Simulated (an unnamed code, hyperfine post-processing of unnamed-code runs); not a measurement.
# A contact shift by hand: 23Na in Na6MnCl8

A spin-polarised calculation (DFT, r2SCAN, plane-wave PAW, default files (PAW set soft_2), collinear spin, scalar-relativistic; the unnamed code) with all Mn moments parallel (S = 2.5 each) puts a spin density ρ↑ − ρ↓ of 0.01153 e/Å³, counted along the moments, at one Na nucleus (2 Mn through links of 95° (4)). Take g = 2, spin-only moments and Θ = 0 K (a pure Curie law); γ/2π of 23Na is 11.2688 MHz/T.

**Task.** Find the contact field, the hyperfine constant and the contact shift at 330 K and 270 K, supposing that the crystal is a paramagnet with these local moments at both.

1. A spin density ρ_s carries a moment density μB ρ_s, and the contact field is B_c = (2μ₀/3) μB ρ_s. For 1 e/Å³ that is 7.769 T, so B_c = 0.08958 T.

2. With H = A S·I summed over the ions, A = γB_c/(2πS) = 11.2688 × 0.08958 / 2.5 = 0.404 MHz.

3. In a field B0 the paramagnet reaches only a fraction of saturation, M/M_sat = g μB (S + 1) B0 / [3 k_B (T − Θ)]. At 330 K this is 4.7495e-03 per tesla, or 2.23 % at 4.7 T.

4. The shift is that fraction of B_c over B0, so B0 drops out: δ = 0.08958 × 4.7495e-03 × 10⁶ = 425 ppm at 330 K.

5. At 270 K it scales by (330 − Θ)/(270 − Θ) = 1.222, to 520 ppm.

6. The sign says that the spin at the nucleus is parallel to the Mn moments, as where half-filled orbitals delocalise onto the site. Over this level and the 2 others of the session's ladder with the same moment and an open gap (any hybrids aside), the field runs from 0.0896 to 0.131 T. Orbital and pseudocontact parts are not included.

Run time: 16 s on 4 threads of Arm Neoverse V2, shared host (unnamed code, SCF and fields at the nuclei, r2SCAN, spin-polarised, Na6MnCl8, 15 atoms, k-mesh 3×3×3, cutoff 500 eV).

[Hosts, paths, dates, database ids (printed as entryN), source tags and the programs' standing remarks are cut or masked in the printed files.]
